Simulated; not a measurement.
# SiC (F-43m): V_C, q = −2

Wanted: the geometry of V_C at charge −2 in SiC (F-43m), and the states that it brings. We take a cell of 96 host atoms with 1 C taken out.

Program: an electronic-structure code. Level of theory: plane-wave PAW DFT, r2SCAN; relaxation and single points of a defect supercell at fixed charge in a uniform background. Results are calculated unless marked as measured.

## 1. Set-up

The cell holds 95 atoms: 48 Si and 47 C. Cell: a = 9.242 Å, b = 12.322 Å, c = 12.322 Å, α = 60.0°, β = 60.0°, γ = 60.0°. It derives from SiC (space group F-43m). Nearest the centre at fractional (0.417, 0.562, 0.562): Si84 at 1.89 Å, Si54 at 1.89 Å, Si60 at 1.89 Å, Si53 at 1.89 Å, C77 at 3.08 Å, C85 at 3.08 Å, C48 at 3.08 Å, C46 at 3.08 Å. The cell carries charge −2.

Screening for the image-charge correction: ε∞ = 7.06, ε0 = 10.43, computed on the host (DFPT, PBEsol, on the r2SCAN cell), and a cell off the functional's own equilibrium shifts the ionic part.

The cell's shortest repeat is 9.2 Å.

The run is spin-polarised, with the moment locked to 2 μB.

## 2. Geometry, r2SCAN

Each atom starts 0.05 Å or so off its site in a random direction: a symmetric start keeps its symmetry, and would miss off-centre moves and Jahn–Teller distortions. Forces are taken at one point at (¼, ¼, ¼). The cell holds 2 electrons more than the neutral one, with a uniform background that keeps it neutral on the whole. The moment is locked at 2 μB to get this spin state; other moments, where tried, are runs of their own.

qm2_M2.relax/input.yaml reads:

```yaml
crystal:
  lattice:
    - [0.0, 2.17829624, 2.17829624]
    - [2.17829624, 0.0, 2.17829624]
    - [2.17829624, 2.17829624, 0.0]
  atoms:
    - { symbol: Si, position: [0.0, 0.0, 0.0] }
    - { symbol: C, position: [0.25, 0.25, 0.25] }
  supercell: [3, 4, 4]
  defects: [{ vacancy: 53 }]
total_charge: -2
basis:
  ecutwfc: 500
  xc_grid: 2
hamiltonian:
  xc: r2scan
  pseudopotentials: { kind: paw, paw: { folder: soft_1 } }
kpoints:
  mp_grid: { grid: [1, 1, 1], shift: [0.25, 0.25, 0.25] }
magnetization:
  spin_polarized: true
  initial_magnetization: 2
  spin_locking: { lock_magnetization: hard }
scf:
  occupations: { method: fixed }
  max_iter: 100
output:
  forces: true
  charged_corrections: { epsilon: 7.06, static_epsilon: 10.43 }
relax:
  f_tol: 0.02
  max_steps: 80
  random_displacement: { amplitude: 0.05, seed: 7935 }
checkpoint:
  write: "../qm2_M2.relax.run"
  compress: false
  write_wavefunctions: true
  write_every: 100000
```

Command:

```sh
$ dft run input.yaml --threads 4 --pin off --max-ram 15073MiB --backend cpu --events-out ev --progress --plain --runs-dir out
```

Numbers of over 12 decimals in the logs are rounded to 6 here.

What it wrote:

```text
[... repeated set-up lines and file paths are left out, and long positions are rounded to six places ...]
Warning: This run holds its total moment fixed (magnetization.spin_locking.lock_magnetization: hard) and mixes its density by anderson or broyden (scf.mixing.algorithm, typed or taken by auto). [...]
Engine: dft, aarch64-unknown-linux-gnu
Pseudopotentials: kind: paw
Pseudopotential: Si, paw, valence charge 4, recommended cutoff 500 eV (meta_gga), soft_1/Si.paw
Pseudopotential: C, paw, valence charge 4, recommended cutoff 500 eV (meta_gga), soft_1/C.paw
Functional definition: r2SCAN
  parameter k0 = 0.174
  parameter k1 = 0.065
  parameter a1 = 4.9479
  exchange = r2scan_x(k0 = k0, k1 = k1, a1 = a1)
  correlation = r2scan_c
Crystal: 95 atoms, lattice volume = 992.252 Å³
Basis set: ecut = 500 eV, 25191 PW (Γ), exchange–correlation on 144×180×180 points (8 copies of the dense FFT grid, shifted against one another)
Bands: 287, of which v1, the nominal top of the filled ones, is band 191 counted from 1 (190 counted from 0)
Symmetry: 1 space group operations
k-points: 1
Non-local potential: Si, projectors of the file, l = 0: 2, l = 1: 2, l = 2: 1
Non-local potential: C, projectors of the file, l = 0: 2, l = 1: 2, l = 2: 1
PAW form: soft (Blöchl's): semilocal exchange-correlation on the pseudo side does not see the compensation charge
PAW frozen core: Si, regenerated for the run's functional (the file was generated under x = pbe(κ = 0.804, μ = 0.219515), c = pbe(β = 0.066725))
PAW frozen core: C, regenerated for the run's functional (the file was generated under x = pbe(κ = 0.804, μ = 0.219515), c = pbe(β = 0.066725))
PAW one-centre angular grid: Si, 302 points (default); XC on 160 Gauss nodes
PAW one-centre angular grid: C, 302 points (default); XC on 219 of its mesh's 2255 points in the sphere
Initial density: superposition of atomic densities (chi_scale 0.1, normalization cell)
Starting moments: Σ|m| = 2 μB on 95 of 95 sites
Initial wavefunctions: pseudopotential atomic-orbital guess
Functional: x = r2scan, c = r2scan; τ floored in thin density (d = 2e-4 eV/Å³)
SCF iter   1: F=—  HF=-42562.045113 eV  |F-HF|=—  |Δ(HF+E_count)|=         —  Δρ=7.08e-2 (↑6.98e-2 ↓7.08e-2)  dr2=2.45e2  dr2_τ=6.55e0  dr2_m=8.39e-2  M=2.000 μB ∫|m|=2.001 μB  β_m=1.20  ethr=3.10e-3  ⟨swp⟩=5.0  Hψ=1976  notcnv=0  defer=184
preconditioner: auto → Resta (q_TF=auto, 2.327 Å⁻¹)  ε∞=3.9  [insulator: Δε(μ)=0.100 eV  Ē_g=13.595 eV  n_scr=206 (ndim 8)  ℏωp=23.0 eV  f_vac=0.000  ε∞_Penn≈3.9]
spin=Collinear: Resta preconditioning applied to the charge; magnetization (m = ρ↑ − ρ↓) channel mixes plain (no charge-response kernel on spin).
SCF iter   2: F=—  HF=-42514.929129 eV  |F-HF|=—  |Δ(HF+E_count)|=    4.71e1  Δρ=4.10e-2 (↑4.10e-2 ↓4.09e-2)  dr2=7.96e1  dr2_τ=3.25e-1  dr2_m=4.65e-3  M=2.000 μB ∫|m|=2.161 μB  β_m=1.20  ethr=3.10e-3  ⟨swp⟩=3.0  Hψ=988  notcnv=0  defer=187  κ⁻¹=1.0e0(r=1)
SCF iter   3: F=—  HF=-42499.853823 eV  |F-HF|=—  |Δ(HF+E_count)|=    1.51e1  Δρ=1.56e-2 (↑1.56e-2 ↓1.56e-2)  dr2=6.71e0  dr2_τ=2.96e-2  dr2_m=1.13e-3  M=2.000 μB ∫|m|=2.387 μB  β_m=1.20  ethr=3.10e-3  ⟨swp⟩=3.0  Hψ=988  notcnv=0  defer=187  κ⁻¹=6.1e-2(r=2)
SCF iter   4: F=—  HF=-42500.493006 eV  |F-HF|=—  |Δ(HF+E_count)|=   6.39e-1  Δρ=1.03e-2 (↑1.03e-2 ↓1.03e-2)  dr2=2.43e0  dr2_τ=1.28e-2  dr2_m=2.84e-4  M=2.000 μB ∫|m|=2.447 μB  β_m=1.20  ethr=1.76e-3  ⟨swp⟩=3.0  Hψ=845  notcnv=0  defer=188  κ⁻¹=3.7e-3(r=3)
SCF iter   5: F=—  HF=-42500.920606 eV  |F-HF|=—  |Δ(HF+E_count)|=   4.28e-1  Δρ=1.23e-3 (↑1.23e-3 ↓1.17e-3)  dr2=7.62e-2  dr2_τ=6.36e-4  dr2_m=7.62e-4  M=2.000 μB ∫|m|=2.427 μB  β_m=1.20  ethr=6.36e-4  ⟨swp⟩=3.5  Hψ=783  notcnv=0  defer=187  κ⁻¹=7.9e-5(r=4)
SCF iter   6: F=—  HF=-42500.922344 eV  |F-HF|=—  |Δ(HF+E_count)|=   1.74e-3  Δρ=7.43e-4 (↑7.43e-4 ↓7.10e-4)  dr2=2.49e-2  dr2_τ=1.07e-4  dr2_m=1.51e-4  M=2.000 μB ∫|m|=2.352 μB  β_m=1.20  ethr=1.99e-5  ⟨swp⟩=3.5  Hψ=786  notcnv=0  defer=188  κ⁻¹=6.9e-5(r=5)
SCF iter   7: F=—  HF=-42500.926130 eV  |F-HF|=—  |Δ(HF+E_count)|=   3.79e-3  Δρ=3.92e-4 (↑3.92e-4 ↓3.60e-4)  dr2=4.69e-3  dr2_τ=2.14e-5  dr2_m=6.20e-5  M=2.000 μB ∫|m|=2.313 μB  β_m=1.20  ethr=6.52e-6  ⟨swp⟩=3.5  Hψ=696  notcnv=0  defer=188  κ⁻¹=9.7e-6(r=6)
SCF iter   8: F=—  HF=-42500.926293 eV  |F-HF|=—  |Δ(HF+E_count)|=   1.64e-4  Δρ=2.31e-4 (↑2.31e-4 ↓2.27e-4)  dr2=1.52e-3  dr2_τ=6.46e-6  dr2_m=6.04e-6  M=2.000 μB ∫|m|=2.333 μB  β_m=1.20  ethr=1.23e-6  ⟨swp⟩=3.0  Hψ=782  notcnv=0  defer=188  κ⁻¹=3.2e-6(r=7)
SCF iter   9: F=—  HF=-42500.926711 eV  |F-HF|=—  |Δ(HF+E_count)|=   4.17e-4  Δρ=8.89e-5 (↑8.89e-5 ↓8.42e-5)  dr2=3.80e-4  dr2_τ=1.40e-6  dr2_m=1.75e-5  M=2.000 μB ∫|m|=2.346 μB  β_m=1.20  ethr=3.99e-7  ⟨swp⟩=2.5  Hψ=761  notcnv=0  defer=188  κ⁻¹=9.7e-7(r=8)
SCF iter  10: F=—  HF=-42500.926851 eV  |F-HF|=—  |Δ(HF+E_count)|=   1.41e-4  Δρ=8.26e-5 (↑8.26e-5 ↓5.84e-5)  dr2=2.71e-4  dr2_τ=7.29e-7  dr2_m=9.75e-6  M=2.000 μB ∫|m|=2.351 μB  β_m=1.20  ethr=9.96e-8  ⟨swp⟩=2.5  Hψ=727  notcnv=0  defer=188  κ⁻¹=2.4e-7(r=8)
SCF iter  11: F=—  HF=-42500.926902 eV  |F-HF|=—  |Δ(HF+E_count)|=   5.04e-5  Δρ=7.06e-5 (↑7.06e-5 ↓5.71e-5)  dr2=1.57e-4  dr2_τ=4.27e-7  dr2_m=3.10e-6  M=2.000 μB ∫|m|=2.357 μB  β_m=1.20  ethr=7.10e-8  ⟨swp⟩=2.5  Hψ=767  notcnv=0  defer=188  κ⁻¹=2.4e-6(r=8)
SCF iter  12: F=—  HF=-42500.926920 eV  |F-HF|=—  |Δ(HF+E_count)|=   1.84e-5  Δρ=2.96e-5 (↑2.67e-5 ↓2.96e-5)  dr2=2.41e-5  dr2_τ=1.15e-7  dr2_m=7.43e-7  M=2.000 μB ∫|m|=2.366 μB  β_m=1.20  ethr=4.11e-8  ⟨swp⟩=3.0  Hψ=925  notcnv=0  defer=188  κ⁻¹=1.4e-6(r=8)
SCF iter  13: F=—  HF=-42500.926933 eV  |F-HF|=—  |Δ(HF+E_count)|=   1.31e-5  Δρ=1.24e-5 (↑1.24e-5 ↓1.00e-5)  dr2=4.33e-6  dr2_τ=2.32e-8  dr2_m=4.72e-7  M=2.000 μB ∫|m|=2.363 μB  β_m=1.20  ethr=2.62e-9  ⟨swp⟩=4.5  Hψ=1637  notcnv=0  κ⁻¹=6.6e-5(r=8)
SCF iter  14: F=—  HF=-42500.926937 eV  |F-HF|=—  |Δ(HF+E_count)|=   4.01e-6  Δρ=6.29e-6 (↑6.29e-6 ↓5.28e-6)  dr2=1.31e-6  dr2_τ=5.69e-9  dr2_m=8.29e-8  M=2.000 μB ∫|m|=2.361 μB  β_m=1.20  ethr=1.13e-9  ⟨swp⟩=4.5  Hψ=1633  notcnv=0  κ⁻¹=2.2e-5(r=8)
SCF iter  15: F=-42500.926938 eV  HF=-42500.926938 eV  |F-HF|=9.84e-8  |Δ(HF+E_count)|=   5.64e-7  Δρ=3.69e-6 (↑3.69e-6 ↓3.48e-6)  dr2=4.79e-7  dr2_τ=2.11e-9  dr2_m=1.26e-8  M=2.000 μB ∫|m|=2.360 μB  ethr=3.44e-10  ⟨swp⟩=4.0  Hψ=1398  notcnv=0
SCF 1 converged in 15 iterations: F = -42500.926938 eV  dr2 = 4.79e-7
  greatest PAW one-centre occupation: 0.669 electrons in one spin orbital (limit 2), on the C atom at site 94 (counted from 0), in its partial waves of l = 0
[...]
SCF iter   1: F=—  HF=-42504.154184 eV  |F-HF|=—  |Δ(HF+E_count)|=         —  Δρ=4.62e-5 (↑4.49e-5 ↓4.62e-5)  dr2=7.42e-5  dr2_τ=1.43e-5  dr2_m=6.73e-7  M=2.000 μB ∫|m|=2.182 μB  β_m=1.20  ethr=2.38e-7  ⟨swp⟩=5.0  Hψ=1103  notcnv=0  defer=188
SCF iter   2: F=—  HF=-42504.153474 eV  |F-HF|=—  |Δ(HF+E_count)|=   7.10e-4  Δρ=3.43e-5 (↑3.37e-5 ↓3.43e-5)  dr2=4.01e-5  dr2_τ=5.01e-8  dr2_m=7.42e-8  M=2.000 μB ∫|m|=2.182 μB  β_m=1.20  ethr=1.94e-8  ⟨swp⟩=2.0  Hψ=876  notcnv=0  defer=181  κ⁻¹=1.0e0(r=1)
SCF iter   3: F=—  HF=-42504.153471 eV  |F-HF|=—  |Δ(HF+E_count)|=   2.80e-6  Δρ=1.64e-5 (↑1.64e-5 ↓1.61e-5)  dr2=8.12e-6  dr2_τ=1.95e-8  dr2_m=1.75e-8  M=2.000 μB ∫|m|=2.182 μB  β_m=1.20  ethr=1.05e-8  ⟨swp⟩=2.0  Hψ=680  notcnv=0  defer=181  κ⁻¹=2.8e-1(r=2)
SCF iter   4: F=—  HF=-42504.153472 eV  |F-HF|=—  |Δ(HF+E_count)|=   6.01e-7  Δρ=5.75e-6 (↑5.75e-6 ↓5.53e-6)  dr2=9.54e-7  dr2_τ=3.24e-9  dr2_m=1.11e-8  M=2.000 μB ∫|m|=2.182 μB  β_m=1.20  ethr=2.12e-9  ⟨swp⟩=2.0  Hψ=701  notcnv=0  defer=181  κ⁻¹=9.1e-3(r=3)
SCF iter   5: F=—  HF=-42504.153472 eV  |F-HF|=—  |Δ(HF+E_count)|=   2.96e-7  Δρ=2.21e-6 (↑1.98e-6 ↓2.21e-6)  dr2=1.12e-7  dr2_τ=4.79e-10  dr2_m=3.44e-9  M=2.000 μB ∫|m|=2.182 μB  β_m=1.20  ethr=2.50e-10  ⟨swp⟩=2.5  Hψ=764  notcnv=0  defer=181  κ⁻¹=1.1e-3(r=4)
SCF iter   6: F=—  HF=-42504.153472 eV  |F-HF|=—  |Δ(HF+E_count)|=   6.83e-8  Δρ=1.10e-6 (↑1.03e-6 ↓1.10e-6)  dr2=3.14e-8  dr2_τ=1.24e-10  dr2_m=4.90e-10  M=2.000 μB ∫|m|=2.182 μB  β_m=1.20  ethr=2.62e-11  ⟨swp⟩=4.0  Hψ=1611  notcnv=0  κ⁻¹=4.7e-4(r=5)
SCF iter   7: F=-42504.153472 eV  HF=-42504.153472 eV  |F-HF|=2.90e-9  |Δ(HF+E_count)|=   1.21e-8  Δρ=4.30e-7 (↑4.30e-7 ↓4.20e-7)  dr2=5.08e-9  dr2_τ=2.15e-11  dr2_m=1.96e-10  M=2.000 μB ∫|m|=2.182 μB  ethr=8.21e-12  ⟨swp⟩=4.0  Hψ=1255  notcnv=0
SCF 9 converged in 7 iterations: F = -42504.153472 eV  dr2 = 5.08e-9
relax step   9: F+E_penalty+E_count = -42504.15347221 eV  Δ(F+E_penalty+E_count) = -1.752e-4 eV  max|allowed force component| = 7.147e-3 eV/Å  Δτ_max = 0.0033 Å  (7 SCF iters, accepted)
NSCF: frozen V_eff on 1 k-points
the band table was solved once a step of the walk had ended and its energy, with any forces and stress, was formed, with the checks that follow a solve (3040 applications of the Hamiltonian). They found nothing against the state; [...]
iter 1 solved again at ethr=1.32e-12 eV; its pass at ethr=3.10e-3 eV (dr2=5.05e-9 eV) is discarded
SCF iter   1: F=—  HF=-42504.153472 eV  |F-HF|=—  |Δ(HF+E_count)|=         —  Δρ=4.29e-7 (↑4.29e-7 ↓4.19e-7)  dr2=5.06e-9  dr2_τ=2.16e-11  dr2_m=1.95e-10  M=2.000 μB ∫|m|=2.182 μB  β_m=1.20  ethr=1.32e-12  ⟨swp⟩=2.0  Hψ=1982  notcnv=0
SCF iter   2: F=-42504.153472 eV  HF=-42504.153472 eV  |F-HF|=1.70e-9  |Δ(HF+E_count)|=   2.46e-9  Δρ=3.04e-7 (↑3.04e-7 ↓2.98e-7)  dr2=2.64e-9  dr2_τ=9.89e-12  dr2_m=1.48e-11  M=2.000 μB ∫|m|=2.182 μB  ethr=1.32e-12  ⟨swp⟩=3.0  Hψ=962  notcnv=0
SCF 10 converged in 2 iterations: F = -42504.153472 eV  dr2 = 2.64e-9
NSCF: frozen V_eff on 1 k-points
the band table was solved once a step of the walk had ended and its energy, with any forces and stress, was formed, with the checks that follow a solve (1794 applications of the Hamiltonian). They found nothing against the state; [...]
SCF converged after 2 iterations
Stability not checked: this state was not tested for a lower state beside it, because the mixer in use, unlike msr1, does not test its closes by its own steps (another_mixer; see scf.mixing.algorithm and scf.lower_state_search)
Magnetization: 2.0000 μB (192.0000 up, 190.0000 down)
Absolute magnetization: 2.1873 μB (∫|ρ↑−ρ↓|, with the PAW one-centre terms)
Spin contamination: 0.0117 ħ² per cell (⟨S²⟩ above its minimum at these occupations)
Per-site moments (μB) at R_I (Å): [(0.00242528, 0.777301), (0.00147643, 0.778495), (0.00247801, 0.776664), [... 92 left out ...]
Free energy (F): -42504.153472 eV
Harris-Foulkes:  -42504.153472 eV  (|F-HF|=1.70e-9)
Internal energy: -42504.153472 eV  (E = F + TS)
E sigma→0 (E₀):  -42504.153472 eV
Fermi energy:    11.371401 (↑ 11.371401, ↓ 10.822723) eV
--- Per-component energies (eV) ---
  E_band       = 1208.675924
  E_kinetic    = 6354.413053
  E_local      = -4562.773187  (includes V_loc(G=0)·N_el)
  E_nonlocal   = 2092.686371
  E_hartree    = 1559.794689
  E_xc         = -4837.788020
  E_vxc        = -5613.507916  (∫ρ·V_xc dr)
  E_paw        = -29655.268665  (= ΣΔE_a)
  E_vpaw       = -443.063908  (= ΣTr[D̂ρ^β])
  E_aug_tail   = 0.000701  (compensation charges beyond the density's cutoff)
  E_vtau       = 261.331500  (kinetic-family band-sum trace: ∫τ·v_τ [+ j·A + Jᵃ·Aᵃ] dr)
  E_ewald      = -13450.385252
  E_core_change = -4.833161  (= ΣΔE_core)
  E_smearing   = -0.000000  (= −TS)
  E_closure    = -0.000000  (closes the sum)
  E_deformation_potential = -35.909917  (in the stress; not in F)
  Σ components = -42504.153472   (vs F -42504.153472, Δ=0.00e0)
--- Forces (eV/Å), atoms counted from 1 ---
  atom   1  Si    -0.00017981    -0.00006642    -0.00025413
  atom   2  C      0.00017432     0.00005801    -0.00002267
  [... 43 atoms left out ...]
  atom  46  C     -0.00020283    -0.00206365    -0.00140619
  [... 5 atoms left out ...]
  atom  52  C      0.00265943     0.00095225    -0.00125823
  atom  53  Si    -0.00288440     0.00623453     0.00152964
  atom  54  Si    -0.00505440     0.00172921    -0.00287084
  [... 4 atoms left out ...]
  atom  59  C      0.00208617     0.00027987    -0.00049993
  atom  60  Si     0.00170404    -0.00100784     0.00704267
  [... 16 atoms left out ...]
  atom  77  C      0.00165220    -0.00155406     0.00086431
  [... 5 atoms left out ...]
  atom  83  C      0.00071760     0.00038170     0.00011901
  atom  84  Si     0.00178548    -0.00348680    -0.00586375
  atom  85  C      0.00180433    -0.00284899    -0.00065067
  [... 10 atoms left out ...]
  max |Σ_I F_I| component: 9.82e-3 eV/Å
--- Charged-cell corrections in eV (Makov–Payne, q = -2.000 e, ε = 10.430) ---
  F (periodic)     = -42504.153472  (uncorrected; the corrections below are reported, never added to it)
  E_corr1          = +0.788711  (monopole, q²α_M/2εL)
  F Makov-Payne    = -42503.364761  (F + E_corr1; no measured alignment; for a localised charge, not one spread in a band: unchecked)
  no potential alignment in this run, which stands beside a crystal: run the host's input off dft write-host-input, and read the two finished runs by dft place-levels (neither reads a slab, a wire or a sheet, whose cell leaves a vacuum)
--- Band table (eV) ---
  k-point 0 ↑: bands = ["-6.8052", "-5.9836", "-5.7244", "-5.6987", [... 279 left out ...] "17.8639", "17.8819", "17.9127", "17.9288"]
  k-point 0 ↓: bands = ["-6.7781", "-5.9586", "-5.6984", "-5.6758", [... 279 left out ...] "17.9020", "17.9219", "17.9475", "17.9768"]
--- Relaxed structure (9 steps of the walk, 8 accepted, 0 SCFs on fresh bases) ---
  F+E_penalty+E_count = -42504.15347221 eV   max|allowed force component| = 7.147e-3 eV/Å
  atoms:
    - { symbol: Si, position: [-0.000208, -3.805104054095812e-5, 4.228653751846652e-5] }
    - { symbol: C, position: [0.082708, 0.063282, 0.062269] }
    [... 43 atoms left out ...]
    - { symbol: C, position: [0.415375, 0.319713, 0.561481] }
    [... 5 atoms left out ...]
    - { symbol: C, position: [0.416562, 0.565333, 0.305958] }
    - { symbol: Si, position: [0.333741, 0.517372, 0.492403] }
    - { symbol: Si, position: [0.358548, 0.504100, 0.735912] }
    [... 4 atoms left out ...]
    - { symbol: C, position: [0.414078, 0.812070, 0.312894] }
    - { symbol: Si, position: [0.320205, 0.738246, 0.504311] }
    [... 16 atoms left out ...]
    - { symbol: C, position: [0.756050, 0.305724, 0.565289] }
    [... 5 atoms left out ...]
    - { symbol: C, position: [0.741977, 0.561611, 0.320310] }
    - { symbol: Si, position: [0.652689, 0.491787, 0.518838] }
    - { symbol: C, position: [0.751467, 0.561459, 0.564689] }
    [... 10 atoms left out ...]
```

It took 7.3 min on 4 threads of Arm Neoverse V2, shared host; peak memory 4.3 GiB.

Relaxation path:

| step | energy less that of the first step (eV) | largest force component (eV/Å) |
| --- | --- | --- |
| 1 | 0.0000 | 2.0398 |
| 2 | -2.3524 | 1.2404 |
| 3 | -2.9746 | 0.8567 |
| 4 | -2.9687 | 0.9069 |
| 5 | -3.2066 | 0.2081 |
| 6 | -3.2229 | 0.0749 |
| 7 | -3.2260 | 0.0513 |
| 8 | -3.2264 | 0.0316 |
| 9 | -3.2265 | 0.0071 |

Relaxation step 4 was tried and not accepted.

The atoms that moved most (Å, from the sites as typed, ahead of the random displacement, the mean shift of all atoms taken out):

| atom | dx | dy | dz | length |
| --- | --- | --- | --- | --- |
| Si54 | -0.091 | 0.043 | 0.201 | 0.225 |
| Si60 | -0.069 | -0.048 | -0.187 | 0.205 |
| Si84 | 0.089 | 0.073 | -0.162 | 0.199 |
| Si53 | 0.081 | -0.063 | 0.155 | 0.186 |
| C24 | -0.055 | 0.019 | 0.068 | 0.090 |
| C83 | 0.057 | 0.016 | -0.059 | 0.083 |
| C30 | 0.040 | -0.066 | -0.029 | 0.083 |
| C61 | -0.050 | -0.014 | -0.062 | 0.081 |

The largest force component ends at 0.0071 eV/Å, within the tolerance of 0.02 eV/Å. The energy fell by 3.23 eV, counted from the randomly displaced start.

The atoms nearest to the centre after the run:

| atom | distance (Å) |
| --- | --- |
| Si54 | 1.753 |
| Si60 | 1.776 |
| Si84 | 1.789 |
| Si53 | 1.792 |
| C83 | 2.995 |
| C24 | 2.997 |
| C61 | 3.004 |
| C46 | 3.004 |

[end of part 1 of 2]

[Logs are printed without paths, hosts, clocks, repeated set-up lines and the standing remarks that a program may print on its own settings, such as how far it seeks lower states.]

[Hosts, paths, dates, database ids (printed as entryN), source tags and the programs' standing remarks are cut or masked in the printed files.]

[A defect's name tells the site on which it was built; relaxed atoms can leave that site.]

[For some hosts the program warned that the k-mesh of the response run may be too coarse for force constants and the static dielectric constant; such warnings are not shown here.]
